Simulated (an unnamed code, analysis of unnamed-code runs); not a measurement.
## The hydrogen interstitial H_i (bond centre, by O) in Na2WO4 (Fd-3m) at charge +1

How does the lattice of Na2WO4 (Fd-3m) respond to H_i (bond centre, by O) at charge +1, and which states lie at the filling edge? The model is a cell of 56 host atoms with 1 H put in.

Main program and level: unnamed code; plane-wave PAW DFT, PBEsol; relaxation and single points of a defect supercell at fixed charge in a uniform background.

**1. The starting structure**

The cell holds 57 atoms: 16 Na, 8 W, 32 O and 1 H. Its edges and angles: a = 9.109 Å, b = 9.109 Å, c = 9.109 Å, α = 90.0°, β = 90.0°, γ = 90.0°. It derives from Na2WO4 (space group Fd-3m). Nearest the centre at fractional (0.443, 0.443, 0.443): H57 at 0.00 Å, O53 at 0.89 Å, W24 at 0.90 Å, O47 at 2.25 Å, O42 at 2.25 Å, O52 at 2.25 Å, Na9 at 3.03 Å, Na1 at 3.03 Å. The cell carries charge +1.

Screening for the image-charge correction: ε∞ = 2.86, ε0 = 6.10, from a response run on this crystal (DFPT, PBEsol) at that run's own cell.

The cell's shortest repeat is 9.1 Å.

**2. Relaxation, PBEsol**

Random displacements of about 0.05 Å break the site symmetry at the start, so that the relaxation can reach a distorted minimum if there is one. Forces are taken at the zone centre alone. The cell holds 1 electron fewer than the neutral one, with a uniform background that keeps it neutral on the whole.

File qp1.relax_smeared/input.yaml:

```yaml
crystal:
  lattice:
    - [9.10882359, 0.0, 0.0]
    - [0.0, 9.10882359, 0.0]
    - [0.0, 0.0, 9.10882359]
  atoms:
    - { symbol: Na, position: [0.125, 0.375, 0.375] }
    - { symbol: Na, position: [0.125, 0.875, 0.875] }
    - { symbol: Na, position: [0.625, 0.375, 0.875] }
    - { symbol: Na, position: [0.625, 0.875, 0.375] }
    - { symbol: Na, position: [0.375, 0.125, 0.375] }
    - { symbol: Na, position: [0.375, 0.625, 0.875] }
    - { symbol: Na, position: [0.875, 0.125, 0.875] }
    - { symbol: Na, position: [0.875, 0.625, 0.375] }
    - { symbol: Na, position: [0.375, 0.375, 0.125] }
    - { symbol: Na, position: [0.375, 0.875, 0.625] }
    - { symbol: Na, position: [0.875, 0.375, 0.625] }
    - { symbol: Na, position: [0.875, 0.875, 0.125] }
    - { symbol: Na, position: [0.125, 0.125, 0.125] }
    - { symbol: Na, position: [0.125, 0.625, 0.625] }
    - { symbol: Na, position: [0.625, 0.125, 0.625] }
    - { symbol: Na, position: [0.625, 0.625, 0.125] }
    - { symbol: W, position: [0.25, 0.25, 0.75] }
    - { symbol: W, position: [0.25, 0.75, 0.25] }
    - { symbol: W, position: [0.75, 0.25, 0.25] }
    - { symbol: W, position: [0.75, 0.75, 0.75] }
    - { symbol: W, position: [0.0, 0.0, 0.5] }
    - { symbol: W, position: [0.0, 0.5, 0.0] }
    - { symbol: W, position: [0.5, 0.0, 0.0] }
    - { symbol: W, position: [0.5, 0.5, 0.5] }
    - { symbol: O, position: [0.36327612, 0.13672388, 0.63672388] }
    - { symbol: O, position: [0.36327612, 0.63672388, 0.13672388] }
    - { symbol: O, position: [0.86327612, 0.13672388, 0.13672388] }
    - { symbol: O, position: [0.86327612, 0.63672388, 0.63672388] }
    - { symbol: O, position: [0.13672388, 0.36327612, 0.63672388] }
    - { symbol: O, position: [0.13672388, 0.86327612, 0.13672388] }
    - { symbol: O, position: [0.63672388, 0.36327612, 0.13672388] }
    - { symbol: O, position: [0.63672388, 0.86327612, 0.63672388] }
    - { symbol: O, position: [0.13672388, 0.13672388, 0.86327612] }
    - { symbol: O, position: [0.13672388, 0.63672388, 0.36327612] }
    - { symbol: O, position: [0.63672388, 0.13672388, 0.36327612] }
    - { symbol: O, position: [0.63672388, 0.63672388, 0.86327612] }
    - { symbol: O, position: [0.36327612, 0.36327612, 0.86327612] }
    - { symbol: O, position: [0.36327612, 0.86327612, 0.36327612] }
    - { symbol: O, position: [0.86327612, 0.36327612, 0.36327612] }
    - { symbol: O, position: [0.86327612, 0.86327612, 0.86327612] }
    - { symbol: O, position: [0.38672388, 0.11327612, 0.11327612] }
    - { symbol: O, position: [0.38672388, 0.61327612, 0.61327612] }
    - { symbol: O, position: [0.88672388, 0.11327612, 0.61327612] }
    - { symbol: O, position: [0.88672388, 0.61327612, 0.11327612] }
    - { symbol: O, position: [0.11327612, 0.38672388, 0.11327612] }
    - { symbol: O, position: [0.11327612, 0.88672388, 0.61327612] }
    - { symbol: O, position: [0.61327612, 0.38672388, 0.61327612] }
    - { symbol: O, position: [0.61327612, 0.88672388, 0.11327612] }
    - { symbol: O, position: [0.11327612, 0.11327612, 0.38672388] }
    - { symbol: O, position: [0.11327612, 0.61327612, 0.88672388] }
    - { symbol: O, position: [0.61327612, 0.11327612, 0.88672388] }
    - { symbol: O, position: [0.61327612, 0.61327612, 0.38672388] }
    - { symbol: O, position: [0.38672388, 0.38672388, 0.38672388] }
    - { symbol: O, position: [0.38672388, 0.88672388, 0.88672388] }
    - { symbol: O, position: [0.88672388, 0.38672388, 0.88672388] }
    - { symbol: O, position: [0.88672388, 0.88672388, 0.38672388] }
    - { symbol: H, position: [0.442943, 0.442943, 0.442943] }
  host:
    repeats: [1, 1, 1]
    atoms:
      - { symbol: Na, position: [0.125, 0.375, 0.375] }
      - { symbol: Na, position: [0.125, 0.875, 0.875] }
      # ... 54 more atoms of the perfect host
total_charge: 1
basis:
  ecutwfc: 420
  xc_grid: 2
hamiltonian:
  xc: pbesol
  pseudopotentials: { kind: paw, paw: { folder: soft_1 }, xc_functional: pbe }
kpoints:
  mp_grid: { grid: [1, 1, 1] }
scf:
  occupations: { method: fermi_dirac, width: 0.01 }
  max_iter: 60
output:
  forces: true
  charged_corrections:
    epsilon: 2.86
    static_epsilon: 6.1
    defect_position: [0.442943, 0.442943, 0.442943]
relax:
  f_tol: 0.01
  max_steps: 80
  random_displacement: { amplitude: 0.05, seed: 2722 }
checkpoint:
  write: "../qp1.relax_smeared.run"
  compress: false
  write_wavefunctions: true
  write_every: 100000
```

Run with:

```sh
dft run input.yaml --threads 4 --pin off --max-ram 7536MiB --backend cpu --events-out ev --progress --plain --runs-dir out
```

Numbers of over 12 decimals in the logs are rounded to 6 here.

Output:

```text
[... repeated set-up lines and file paths are left out, and long positions are rounded to six places ...]
Engine: dft, aarch64-unknown-linux-gnu
Pseudopotentials: kind: paw
Pseudopotential: Na, paw, valence charge 9, recommended cutoff 420 eV (normal), soft_1/Na.paw
Pseudopotential: W, paw, valence charge 14, recommended cutoff 420 eV (normal), soft_1/W.paw
Pseudopotential: O, paw, valence charge 6, recommended cutoff 420 eV (normal), soft_1/O.paw
Pseudopotential: H, paw, valence charge 1, recommended cutoff 420 eV (normal), soft_1/H.paw
Functional definition: PBEsol
  exchange = pbesol_x
  correlation = pbesol_c
Crystal: 57 atoms, lattice volume = 755.765 Å³
Basis set: ecut = 420 eV, 14771 PW (Γ), exchange–correlation on 128×128×128 points (8 copies of the dense FFT grid, shifted against one another)
Bands: 281, of which v1, the nominal top of the filled ones, is band 224 counted from 1 (223 counted from 0)
Symmetry: 1 space group operations
k-points: 1
Non-local potential: Na, projectors of the file, l = 0: 3, l = 1: 2, l = 2: 1
Non-local potential: W, projectors of the file, l = 0: 3, l = 1: 2, l = 2: 2, l = 3: 1
Non-local potential: O, projectors of the file, l = 0: 2, l = 1: 2, l = 2: 1
Non-local potential: H, projectors of the file, l = 0: 2, l = 1: 1
PAW form: soft (Blöchl's): semilocal exchange-correlation on the pseudo side does not see the compensation charge
PAW frozen core: Na, regenerated for the run's functional, and the local potential with it (the file was generated under x = pbe(κ = 0.804, μ = 0.219515), c = pbe(β = 0.066725))
PAW frozen core: W, regenerated for the run's functional, and the local potential with it (the file was generated under x = pbe(κ = 0.804, μ = 0.219515), c = pbe(β = 0.066725))
PAW frozen core: O, regenerated for the run's functional, and the local potential with it (the file was generated under x = pbe(κ = 0.804, μ = 0.219515), c = pbe(β = 0.066725))
PAW one-centre angular grid: Na, 110 points (default); XC on 64 Gauss nodes
PAW one-centre angular grid: W, 590 points (default); XC on 64 Gauss nodes
PAW one-centre angular grid: O, 110 points (default); XC on 64 Gauss nodes
PAW one-centre angular grid: H, 110 points (default); XC on 64 Gauss nodes
Initial density: superposition of atomic densities (chi_scale 0.1, normalization cell, long waves kept (reshape's long-wave potential 0.16 eV rms))
Initial wavefunctions: pseudopotential atomic-orbital guess
Functional: x = pbesol(κ = 0.804, μ = 0.123457), c = pbesol(β = 0.046)
SCF iter   1: F=—  HF=-123701.378261 eV  |F-HF|=—  |Δ(HF+E_count)|=         —  Δρ=1.09e-1  dr2=1.35e2  ethr=3.10e-3  ⟨swp⟩=5.0  Hψ=1097  notcnv=0  defer=3
preconditioner: auto → Resta (q_TF=auto, 2.501 Å⁻¹)  ε∞=3.8  [insulator: Δε(μ)=4.586 eV  Ē_g=12.978 eV  σ=0.010 eV  W_gap=1.00  n_scr=202 (ndim 8)  ℏωp=21.6 eV  f_vac=0.000  D(μ)=0.00/eV (n_scr^D=0)  ε∞_Penn≈3.8]
SCF iter   2: F=—  HF=-123670.096657 eV  |F-HF|=—  |Δ(HF+E_count)|=    3.13e1  Δρ=4.73e-2  dr2=3.40e1  ethr=3.10e-3  ⟨swp⟩=3.0  Hψ=548  notcnv=0  defer=53
SCF iter   3: F=—  HF=-123660.637021 eV  |F-HF|=—  |Δ(HF+E_count)|=    9.46e0  Δρ=9.61e-3  dr2=1.13e0  ethr=3.10e-3  ⟨swp⟩=3.0  Hψ=505  notcnv=0  defer=53
SCF iter   4: F=—  HF=-123660.319480 eV  |F-HF|=—  |Δ(HF+E_count)|=   3.18e-1  Δρ=3.38e-3  dr2=1.19e-1  ethr=2.53e-4  ⟨swp⟩=4.0  Hψ=511  notcnv=0  defer=51
SCF iter   5: F=—  HF=-123660.310767 eV  |F-HF|=—  |Δ(HF+E_count)|=   8.71e-3  Δρ=6.49e-4  dr2=3.71e-3  ethr=2.66e-5  ⟨swp⟩=4.0  Hψ=337  notcnv=0  defer=51
SCF iter   6: F=—  HF=-123660.311764 eV  |F-HF|=—  |Δ(HF+E_count)|=   9.97e-4  Δρ=2.23e-4  dr2=5.20e-4  ethr=8.27e-7  ⟨swp⟩=2.0  Hψ=546  notcnv=0  defer=51
SCF iter   7: F=—  HF=-123660.319844 eV  |F-HF|=—  |Δ(HF+E_count)|=   8.08e-3  Δρ=6.90e-5  dr2=5.11e-5  ethr=1.16e-7  ⟨swp⟩=2.0  Hψ=452  notcnv=0  defer=51
SCF iter   8: F=—  HF=-123660.319841 eV  |F-HF|=—  |Δ(HF+E_count)|=   3.44e-6  Δρ=2.20e-5  dr2=4.28e-6  ethr=1.14e-8  ⟨swp⟩=2.0  Hψ=446  notcnv=0  defer=51
SCF iter   9: F=-123660.319841 eV  HF=-123660.319841 eV  |F-HF|=5.34e-8  |Δ(HF+E_count)|=   1.41e-7  Δρ=6.77e-6  dr2=3.04e-7  ethr=5.58e-10  ⟨swp⟩=4.0  Hψ=864  notcnv=0
SCF 1 converged in 9 iterations: F = -123660.319841 eV  dr2 = 3.04e-7
  greatest PAW one-centre occupation: 1.000 electrons in one spin orbital (limit 2), on the W atom at site 17 (counted from 0), in its partial waves of l = 0
relax step   1: F+E_penalty+E_count = -123660.31984075 eV  Δ(F+E_penalty+E_count) = +0.000e0 eV  max|allowed force component| = 5.095e1 eV/Å  Δτ_max = 0.0000 Å  (9 SCF iters, dr2 threshold 2.50e-6 eV, accepted)
[... the SCF cycles and remarks between the steps are left out from here to the last step ...]
relax step   2: F+E_penalty+E_count = -123675.41960208 eV  Δ(F+E_penalty+E_count) = -1.510e1 eV  max|allowed force component| = 8.571e0 eV/Å  Δτ_max = 0.1950 Å  (8 SCF iters, dr2 threshold 1.00e-4 eV, accepted)
relax step   3: F+E_penalty+E_count = -123677.89302297 eV  Δ(F+E_penalty+E_count) = -2.473e0 eV  max|allowed force component| = 3.706e0 eV/Å  Δτ_max = 0.1917 Å  (7 SCF iters, dr2 threshold 1.00e-4 eV, accepted)
relax step   4: F+E_penalty+E_count = -123678.94176568 eV  Δ(F+E_penalty+E_count) = -1.049e0 eV  max|allowed force component| = 2.276e0 eV/Å  Δτ_max = 0.1948 Å  (7 SCF iters, dr2 threshold 1.00e-4 eV, accepted)
relax step   5: F+E_penalty+E_count = -123679.40878483 eV  Δ(F+E_penalty+E_count) = -4.670e-1 eV  max|allowed force component| = 3.055e0 eV/Å  Δτ_max = 0.2000 Å  (6 SCF iters, dr2 threshold 1.00e-4 eV, accepted)
relax step   6: F+E_penalty+E_count = -123680.04260881 eV  Δ(F+E_penalty+E_count) = -6.338e-1 eV  max|allowed force component| = 3.008e0 eV/Å  Δτ_max = 0.1949 Å  (6 SCF iters, dr2 threshold 1.00e-4 eV, accepted)
relax step   7: F+E_penalty+E_count = -123680.98910055 eV  Δ(F+E_penalty+E_count) = -9.465e-1 eV  max|allowed force component| = 3.849e0 eV/Å  Δτ_max = 0.1951 Å  (6 SCF iters, dr2 threshold 1.00e-4 eV, accepted)
relax step   8: F+E_penalty+E_count = -123682.11967499 eV  Δ(F+E_penalty+E_count) = -1.131e0 eV  max|allowed force component| = 4.089e0 eV/Å  Δτ_max = 0.1950 Å  (6 SCF iters, dr2 threshold 1.00e-4 eV, accepted)
relax step   9: F+E_penalty+E_count = -123682.85489358 eV  Δ(F+E_penalty+E_count) = -7.352e-1 eV  max|allowed force component| = 2.176e0 eV/Å  Δτ_max = 0.1948 Å  (6 SCF iters, dr2 threshold 1.00e-4 eV, accepted)
relax step  10: F+E_penalty+E_count = -123683.27097792 eV  Δ(F+E_penalty+E_count) = -4.161e-1 eV  max|allowed force component| = 1.765e0 eV/Å  Δτ_max = 0.1947 Å  (7 SCF iters, dr2 threshold 1.00e-4 eV, accepted)
relax step  11: F+E_penalty+E_count = -123683.41504000 eV  Δ(F+E_penalty+E_count) = -1.441e-1 eV  max|allowed force component| = 9.947e-1 eV/Å  Δτ_max = 0.2000 Å  (6 SCF iters, dr2 threshold 1.00e-4 eV, accepted)
relax step  12: F+E_penalty+E_count = -123683.54614601 eV  Δ(F+E_penalty+E_count) = -1.311e-1 eV  max|allowed force component| = 1.989e-1 eV/Å  Δτ_max = 0.1934 Å  (6 SCF iters, dr2 threshold 1.00e-4 eV, accepted)
relax step  13: F+E_penalty+E_count = -123683.56221263 eV  Δ(F+E_penalty+E_count) = -1.607e-2 eV  max|allowed force component| = 1.553e-1 eV/Å  Δτ_max = 0.0728 Å  (8 SCF iters, dr2 threshold 2.47e-6 eV, accepted)
relax step  14: F+E_penalty+E_count = -123683.56720313 eV  Δ(F+E_penalty+E_count) = -4.991e-3 eV  max|allowed force component| = 5.414e-2 eV/Å  Δτ_max = 0.0444 Å  (7 SCF iters, dr2 threshold 1.51e-6 eV, accepted)
relax step  15: F+E_penalty+E_count = -123683.56871117 eV  Δ(F+E_penalty+E_count) = -1.508e-3 eV  max|allowed force component| = 3.162e-2 eV/Å  Δτ_max = 0.0173 Å  (7 SCF iters, dr2 threshold 3.56e-7 eV, accepted)
relax step  16: F+E_penalty+E_count = -123683.56894483 eV  Δ(F+E_penalty+E_count) = -2.337e-4 eV  max|allowed force component| = 9.275e-3 eV/Å  Δτ_max = 0.0041 Å  (6 SCF iters, dr2 threshold 1.21e-7 eV, accepted)
iter 1 solved again at ethr=2.32e-10 eV; its pass at ethr=3.10e-3 eV (dr2=1.04e-6 eV) is discarded
SCF iter   1: F=—  HF=-123683.566187 eV  |F-HF|=—  |Δ(HF+E_count)|=         —  Δρ=1.77e-5  dr2=1.05e-6  ethr=2.32e-10  ⟨swp⟩=2.0  Hψ=968  notcnv=0  defer=52
SCF iter   2: F=—  HF=-123683.568945 eV  |F-HF|=—  |Δ(HF+E_count)|=   2.76e-3  Δρ=1.04e-5  dr2=4.77e-7  ethr=2.32e-10  ⟨swp⟩=3.0  Hψ=647  notcnv=0  defer=52
SCF iter   3: F=-123683.568945 eV  HF=-123683.568945 eV  |F-HF|=1.16e-7  |Δ(HF+E_count)|=   7.88e-8  Δρ=5.30e-6  dr2=9.98e-8  ethr=2.23e-11  ⟨swp⟩=3.0  Hψ=866  notcnv=0
SCF 17 converged in 3 iterations: F = -123683.568945 eV  dr2 = 9.98e-8
relax step  17: F+E_penalty+E_count = -123683.56894483 eV  Δ(F+E_penalty+E_count) = +3.172e-9 eV  max|allowed force component| = 9.276e-3 eV/Å  Δτ_max = 0.0000 Å  (3 SCF iters, accepted)
NSCF: frozen V_eff on 1 k-points
the band table was solved once a step of the walk had ended and its energy, with any forces and stress, was formed, with the checks that follow a solve (1027 applications of the Hamiltonian). They found nothing against the state; [...]
SCF converged after 3 iterations
Free energy (F): -123683.568945 eV
Harris-Foulkes:  -123683.568945 eV  (|F-HF|=1.16e-7)
Internal energy: -123683.568945 eV  (E = F + TS)
E sigma→0 (E₀):  -123683.568945 eV
Fermi energy:    6.487173 eV
--- Per-component energies (eV) ---
  E_band       = -5850.676881
  E_kinetic    = 10528.494937
  E_local      = -42128.895947  (includes V_loc(G=0)·N_el)
  E_nonlocal   = 5972.110806
  E_hartree    = 14755.525384
  E_xc         = -4955.487940
  E_vxc        = -5480.210013  (∫ρ·V_xc dr)
  E_paw        = -77161.521076  (= ΣΔE_a)
  E_vpaw       = -4253.243976  (= ΣTr[D̂ρ^β])
  E_aug_tail   = 0.026197  (compensation charges beyond the density's cutoff)
  E_ewald      = -30697.600482
  E_core_change = 3.779176  (= ΣΔE_core)
  E_smearing   = -0.000000  (= −TS)
  E_closure    = -0.000000  (closes the sum)
  E_deformation_potential = 14.175261  (in the stress; not in F)
  Σ components = -123683.568945   (vs F -123683.568945, Δ=0.00e0)
--- Forces (eV/Å), atoms counted from 1 ---
  atom   1  Na    -0.00169248    -0.00072397    -0.00047798
  atom   2  Na     0.00037946    -0.00016441    -0.00020313
  [... 2 atoms left out ...]
  atom   5  Na     0.00022154     0.00043753    -0.00069030
  [... 3 atoms left out ...]
  atom   9  Na    -0.00253544     0.00057273     0.00156258
  [... 14 atoms left out ...]
  atom  24  W      0.00278542     0.00385879     0.00358063
  atom  25  O      0.00028370     0.00077602    -0.00010503
  [... 16 atoms left out ...]
  atom  42  O     -0.00196542     0.00176230     0.00160557
  [... 4 atoms left out ...]
  atom  47  O     -0.00030573    -0.00056611    -0.00042302
  [... 4 atoms left out ...]
  atom  52  O     -0.00014275    -0.00111301     0.00132416
  atom  53  O     -0.00774086    -0.00525343     0.00427545
  [... 3 atoms left out ...]
  atom  57  H      0.00927789     0.00349100    -0.00452375
  max |Σ_I F_I| component: 9.00e-5 eV/Å
--- Charged-cell corrections in eV (Makov–Payne, q = +1.000 e, ε = 6.100) ---
  F (periodic)     = -123683.568945  (uncorrected; the corrections below are reported, never added to it)
  E_corr1          = +0.367650  (monopole, q²α_M/2εL)
  F Makov-Payne    = -123683.201295  (F + E_corr1; no measured alignment; for a localised charge, not one spread in a band: unchecked)
  no potential alignment in this run, which stands beside a crystal: run the host's input off dft write-host-input, and read the two finished runs by dft place-levels (neither reads a slab, a wire or a sheet, whose cell leaves a vacuum)
--- Band table (eV) ---
  k-point 0: bands = ["-69.2579", "-68.7698", "-68.4977", "-68.4728", [... 273 left out ...] "14.3351", "14.4004", "14.4156", "14.4362"]
--- Relaxed structure (17 steps of the walk, 17 accepted, 0 SCFs on fresh bases) ---
  F+E_penalty+E_count = -123683.56894483 eV   max|allowed force component| = 9.276e-3 eV/Å
  atoms:
    - { symbol: Na, position: [0.120552, 0.371745, 0.373939] }
    - { symbol: Na, position: [0.123869, 0.875945, 0.878152] }
    [... 2 atoms left out ...]
    - { symbol: Na, position: [0.371836, 0.112771, 0.374919] }
    [... 3 atoms left out ...]
    - { symbol: Na, position: [0.349257, 0.373909, 0.097403] }
    [... 14 atoms left out ...]
    - { symbol: W, position: [0.509166, 0.505888, 0.507250] }
    - { symbol: O, position: [0.366122, 0.140538, 0.631880] }
    [... 16 atoms left out ...]
    - { symbol: O, position: [0.386510, 0.611089, 0.613542] }
    [... 4 atoms left out ...]
    - { symbol: O, position: [0.618335, 0.394488, 0.621520] }
    [... 4 atoms left out ...]
    - { symbol: O, position: [0.623732, 0.620800, 0.403087] }
    - { symbol: O, position: [0.415459, 0.384914, 0.366954] }
    [... 3 atoms left out ...]
    - { symbol: H, position: [0.496349, 0.372939, 0.284483] }
```

Wall time 93 s (4 threads of Arm Neoverse V2, shared host); peak memory 0.97 GiB.

Relaxation path:

```tsv
step	energy less that of the first step (eV)	largest force component (eV/Å)
1	0.0000	50.9491
2	-15.0998	8.5714
3	-17.5732	3.7057
4	-18.6219	2.2759
5	-19.0889	3.0552
6	-19.7228	3.0078
7	-20.6693	3.8491
8	-21.7998	4.0891
9	-22.5351	2.1760
10	-22.9511	1.7652
11	-23.0952	0.9947
12	-23.2263	0.1989
13	-23.2424	0.1553
14	-23.2474	0.0541
15	-23.2489	0.0316
16	-23.2491	0.0093
17	-23.2491	0.0093
```

The atoms that moved most (Å, from the sites as typed, ahead of the random displacement, the mean shift of all atoms taken out):

```tsv
atom	dx	dy	dz	length
H57	0.481	-0.633	-1.450	1.654
Na9	-0.240	-0.005	-0.258	0.353
O31	-0.221	0.015	0.270	0.350
O53	0.256	-0.012	-0.187	0.317
O52	0.089	0.073	0.142	0.183
O35	0.038	-0.023	0.120	0.128
W24	0.078	0.058	0.059	0.114
Na5	-0.035	-0.107	-0.008	0.112
```

The largest force component ends at 0.0093 eV/Å, within the tolerance of 0.01 eV/Å. The energy fell by 23.25 eV, counted from the randomly displaced start.

Neighbours of H57 at the end:

```tsv
atom	distance (Å)
O53	1.058
O31	1.510
Na9	2.168
W24	2.366
W19	2.560
O35	2.686
Na5	2.753
O52	2.759
```

(Part 1 of 2 ends here.)

[Logs are printed without paths, hosts, clocks, repeated set-up lines and the standing remarks that a program may print on its own settings, such as how far it seeks lower states.]

[Hosts, paths, dates, database ids (printed as entryN), source tags and the programs' standing remarks are cut or masked in the printed files.]

[A defect's name tells the site on which it was built; relaxed atoms can leave that site.]

[For some hosts the program warned that the k-mesh of the response run may be too coarse for force constants and the static dielectric constant; such warnings are not shown here.]
